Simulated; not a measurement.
# Charge state 0 of B_i (void) in SiC (F-43m), part 2 of 2

How does the lattice of SiC (F-43m) respond to B_i (void) at charge 0, and which states lie at the filling edge? The model is a cell of 54 host atoms with 1 B put in.

Plane-wave PAW DFT, r2SCAN; relaxation and single points of a defect supercell.

So far. Step 2 (Relaxation, r2SCAN): Among the atoms that came to bonding distance: C8–B55 1.71 Å (from 2.18); C12–B55 1.70 Å (from 2.18); C30–B55 1.69 Å (from 2.18).

### 3. Single point

Level of this step: plane-wave PAW DFT, r2SCAN; single point of a neutral defect supercell on the structure relaxed with r2SCAN; PAW set soft_1.

This run also reports how far each state near the gap is spread, and the spin density at the nuclei.

File q0_M1.point/input.yaml:

```yaml
crystal:
  checkpoint: "../q0_M1.relax.run"
  host: checkpoint
basis:
  ecutwfc: 500
  xc_grid: 2
hamiltonian:
  xc: r2scan
  pseudopotentials: { kind: paw, paw: { folder: soft_1 } }
kpoints:
  mp_grid: { grid: [2, 2, 2], shift: [0.5, 0.5, 0.5] }
magnetization:
  spin_polarized: true
  initial_magnetization: 1
  spin_locking: { lock_magnetization: hard }
scf:
  occupations: { method: fixed }
  max_iter: 60
output:
  forces: true
  eigenvalues: true
  charged_corrections:
    epsilon: 7.06
    static_epsilon: 10.43
    defect_position: [0.25, 0.25, 0.916667]
  eigenstates: { localisation: true }
  populations: true
  efg: {}
checkpoint:
  read: "../q0_M1.relax.run"
  write: "../q0_M1.point.run"
  compress: false
  write_wavefunctions: false
  write_every: 100000
```

Launch:

```sh
> dft run input.yaml --threads 4 --pin off --max-ram 7536MiB --backend cpu --events-out ev --progress --plain --runs-dir out
```

Numbers of over 12 decimals in the logs are rounded to 6 here.

Output:

```text
[...]
crystal.checkpoint: the structure is that of <dir>, a `relax` run, at its step 13: its result, under r2scan at a charge of 0 e; 55 atoms read, 0 with a starting moment; crystal.structure_sha256 for this input is
[...]
Crystal: 55 atoms, lattice volume = 558.142 Å³
Basis set: ecut = 500 eV, 14163 PW (Γ), exchange–correlation on 144×144×144 points (8 copies of the dense FFT grid, shifted against one another)
Bands: 165, of which v1, the nominal top of the filled ones, is band 110 counted from 1 (109 counted from 0)
Symmetry: 1 space group operations
[...]
k-points: 4 of 8 (time reversal used)
[...]
Stability of the state it starts from, as read at its close in the collinear treatment: not read, because the mixer in use, unlike msr1, does not test its closes by its own steps (another_mixer); its run was given moments
Starting moments: Σ|m| = 1 μB on 55 of 55 sites; this step starts from the density that it was given
[...]
SCF iter   1: F=—  HF=-24215.492678 eV  |F-HF|=—  |Δ(HF+E_count)|=         —  Δρ=3.81e-7 (↑3.71e-7 ↓3.81e-7)  dr2=2.66e-9  dr2_τ=9.13e-12  dr2_m=1.06e-11  M=1.000 μB ∫|m|=1.052 μB  β_m=1.20  ethr=3.85e-12  ⟨swp⟩=3.5  Hψ=3082  notcnv=0
[...]
SCF iter   2: F=-24215.492678 eV  HF=-24215.492678 eV  |F-HF|=5.49e-10  |Δ(HF+E_count)|=  4.77e-10  Δρ=2.84e-7 (↑2.82e-7 ↓2.84e-7)  dr2=1.51e-9  dr2_τ=5.03e-12  dr2_m=2.13e-12  M=1.000 μB ∫|m|=1.052 μB  ethr=1.22e-12  ⟨swp⟩=2.0  Hψ=2120  notcnv=0
SCF 1 converged in 2 iterations: F = -24215.492678 eV  dr2 = 1.51e-9
[...]
this state was not tested for a lower state beside it, because the mixer in use, unlike msr1, does not test its closes by its own steps (another_mixer; see scf.mixing.algorithm and scf.lower_state_search)
SCF converged after 2 iterations
Magnetization: 1.0000 μB (110.0000 up, 109.0000 down)
Absolute magnetization: 1.0544 μB (∫|ρ↑−ρ↓|, with the PAW one-centre terms)
[...]
Per-site moments (μB) at R_I (Å): [(0.00364991, 0.772100), (0.00646901, 0.754553), (0.00225253, 0.771636), [... 52 left out ...]
Free energy (F): -24215.492678 eV
[...]
Internal energy: -24215.492678 eV  (E = F + TS)
E sigma→0 (E₀):  -24215.492678 eV
Fermi energy:    12.079571 (↑ 12.087307, ↓ 11.182610) eV
[...]
--- Forces (eV/Å), atoms counted from 1 ---
  atom   1  Si    -0.00591252     0.00278051    -0.00656586
  atom   2  C     -0.00197738     0.00052182    -0.00272949
  [... 4 atoms left out ...]
  atom   7  Si     0.01106370    -0.00658167    -0.01023281
  atom   8  C     -0.00553685    -0.00010898     0.00465279
  [... 3 atoms left out ...]
  atom  12  C     -0.00146682     0.00325138     0.00167819
  [... 6 atoms left out ...]
  atom  19  Si     0.00448571     0.00130511    -0.00158376
  atom  20  C      0.00023196    -0.00105713    -0.00020628
  [... 3 atoms left out ...]
  atom  24  C      0.00370776    -0.00161983     0.00200850
  atom  25  Si    -0.00392121    -0.00380260    -0.00386770
  [... 3 atoms left out ...]
  atom  29  Si     0.00554088    -0.00119152    -0.01482241
  atom  30  C     -0.00314700     0.00280830     0.00857614
  [... 24 atoms left out ...]
  atom  55  B     -0.00469356    -0.00031619     0.00545158
  max |Σ_I F_I| component: 5.91e-3 eV/Å
--- PAW observables at the nuclei: V_zz in 10²¹ V/m², potentials from the cell's mean, atoms counted from 1 ---
  [... 12 lines on atoms farther from the defect left out ...]
  atom   7  Si V_zz =    -4.809299   η = 0.8854   by run symmetry: allowed
            electrostatic potential = -1361.171219 V   contact ρ = 12850.667697 e/Å³   contact ρ_s (e/Å³): all electrons +0.013570, valence +0.012835
  atom   8  C  V_zz =    +1.427603   η = 0.5844   by run symmetry: allowed
[...]
atom  12  C  V_zz =    +1.397497   η = 0.5694   by run symmetry: allowed
[...]
atom  19  Si V_zz =    +0.880538   η = 0.0807   by run symmetry: allowed
[...]
atom  20  C  V_zz =    -0.317427   η = 0.8808   by run symmetry: allowed
[...]
atom  24  C  V_zz =    -0.331361   η = 0.7551   by run symmetry: allowed
[...]
atom  25  Si V_zz =    -4.846534   η = 0.8517   by run symmetry: allowed
[...]
atom  29  Si V_zz =    -4.982824   η = 0.8539   by run symmetry: allowed
[...]
atom  30  C  V_zz =    +1.315346   η = 0.6449   by run symmetry: allowed
[...]
atom  55  B  V_zz =    -2.479302   η = 0.0256   by run symmetry: allowed
[...]
--- Band table (eV; the first three rows and the last of 8) ---
[...]
[... further k-points left out ...]
--- Löwdin populations: 55 sites ---
  site symbol       q [e]    m [muB]
     0     Si      2.9469     0.0177
     1      C      4.9799     0.0126
  [... 4 atoms left out ...]
     6     Si      2.8520     0.0210
     7      C      4.8062     0.0129
  [... 3 atoms left out ...]
    11      C      4.8025     0.0205
  [... 6 atoms left out ...]
    18     Si      2.9263     0.0130
    19      C      4.9782     0.0104
  [... 3 atoms left out ...]
    23      C      4.9793     0.0125
    24     Si      2.8521     0.0283
  [... 3 atoms left out ...]
    28     Si      2.8574     0.0373
    29      C      4.8019     0.0149
  [... 24 atoms left out ...]
    54      B      3.3077     0.1694
  spilling = 0.011246 (of n_electrons = 219.000000)
```

Wall time 56 s (4 threads of Arm Neoverse V1, shared host); peak memory 2.7 GiB; 3.6 min of CPU time.

From eigenstates.tsv, first k-point; energies on the run's zero. The participation number counts the atoms that a state is spread over, of 55; bands count from 0.

```tsv
spin	band	energy (eV)	occupation	participation	largest share on	share
down	103	8.708	1.00	36.9	C52	0.06
down	104	8.791	1.00	42.0	C32	0.04
down	105	8.806	1.00	40.7	C52	0.04
down	106	9.293	1.00	37.3	C52	0.05
down	107	9.348	1.00	37.7	C52	0.04
down	108	10.929	1.00	9.5	B55	0.29
down	109	12.210	0.00	48.5	Si25	0.04
down	110	12.249	0.00	42.8	Si9	0.05
down	111	12.547	0.00	43.9	B55	0.05
down	112	12.864	0.00	41.7	B55	0.06
down	113	12.999	0.00	48.6	Si25	0.05
up	104	8.775	1.00	41.8	C40	0.04
up	105	8.796	1.00	40.8	C52	0.04
up	106	9.272	1.00	36.6	C52	0.06
up	107	9.338	1.00	37.6	C52	0.05
up	108	10.638	1.00	8.9	B55	0.31
up	109	12.087	1.00	44.4	Si29	0.06
up	110	12.151	0.00	43.4	Si7	0.06
up	111	12.437	0.00	44.3	B55	0.05
up	112	12.766	0.00	41.8	B55	0.06
up	113	12.914	0.00	48.4	Si25	0.05
up	114	13.033	0.00	46.7	Si11	0.05
```

Löwdin populations of the atoms near the centre, and their excess over far atoms of the same element, which can also hold differences between inequivalent host sites (the log counts sites from 0):

```tsv
atom	distance from the centre (Å)	electrons	excess
B55	1.06	3.308	-
Si19	1.85	2.926	-0.025
Si25	1.97	2.852	-0.100
Si29	1.97	2.857	-0.094
Si7	1.97	2.852	-0.100
C30	2.12	4.802	-0.173
C12	2.13	4.803	-0.172
C8	2.13	4.806	-0.169
```

The largest moments in the atoms' spheres: B55 0.07, C12 0.01, Si29 0.01, C30 0.01, C2 0.01, C24 0.01 μB.

Contact couplings A = (2/3) μ0 ge μB gN μN ρs / (2S h), for each element's most abundant magnetic isotope:

```tsv
atom	isotope	distance from the centre (Å)	contact spin density (e/Å³)	A (MHz)
Si13	29Si	3.66	0.241	-31.8
C30	13C	2.12	0.189	31.5
C48	13C	4.86	0.162	27.0
C12	13C	2.13	0.157	26.1
Si35	29Si	3.66	0.198	-26.1
C8	13C	2.13	0.155	25.9
C22	13C	4.87	0.143	23.8
C14	13C	4.86	0.123	20.5
Si47	29Si	3.59	0.144	-19.0
B55	11B	1.06	0.0888	18.9
```

From the caveats of place-levels on the r2SCAN run of this state at a 2×2×2 shifted mesh, each cut to its opening words:

- charge 0 (1 μB): a band-filling correction moves a carrier to the host's band edge, which changes its energy by -0.102 eV
- charge 0 (1 μB): the far atoms show a dipole or second moment of the defect's charge, for which the correction takes or leaves out 0.266 eV: further moments aren't read, and [...]
- charge 0 (1 μB): flagged: stability check not made

### 4. Summary of results

```json
{"charge": "0", "total moment": "1.00 μB, locked in the input", "energy gained in the first finished relaxation of this state as set up": "4.66 eV, from the start as set up", "largest displacement from the places given at the start": "1.05 Å", "neighbours of B55": "C 1.69, C 1.70, C 1.71, Si 1.98, Si 1.98, Si 1.98 Å", "states at the filling edge": "highest filled above lowest empty"}
```

What this shows: At charge 0 the cell relaxes by 4.66 eV from its start (a figure that depends in part on that start) in its first finished relaxation; after the last one (r2SCAN) atoms stand up to 1.05 Å from the places given at the start. place-levels (r2SCAN) holds charge 0 at 1 μB, and puts (+1/0) at 1.71 eV (with band filling) and (0/−1) at 2.16 eV (with band filling) above the valence top, with a gap of 1.71 eV. The energy fell by 4.657 eV from the randomly displaced start; against the sites as typed, B55 ends farthest off, by 1.05 Å, once the mean shift is taken out. B55 ends 1.06 Å from where it was put, so the defect's name tells the start alone. Under r2SCAN at a 2×2×2 shifted mesh, the highest filled level lies above the lowest empty one, over k-points or spin channels, which fixed occupations don't describe. Under r2SCAN at a 2×2×2 shifted mesh, the place-levels run that reads this state adds a band-filling term of -0.10 eV, which it does where it finds carriers beyond a band edge of the host. Under r2SCAN the spin or a carrier reads as spread out; as far as it is, those hyperfine couplings shrink as the cell grows and aren't those of a centre alone. Limits: r2SCAN makes the gap too small and tends to spread out bound carriers.

[Logs are printed without paths, hosts, clocks, repeated set-up lines and the standing remarks that a program may print on its own settings, such as how far it seeks lower states.]

[Hosts, paths, dates, database ids (printed as entryN), source tags and the programs' standing remarks are cut or masked in the printed files.]

[A defect's name tells the site on which it was built; relaxed atoms can leave that site.]

[For some hosts the program warned that the k-mesh of the response run may be too coarse for force constants and the static dielectric constant; such warnings are not shown here.]
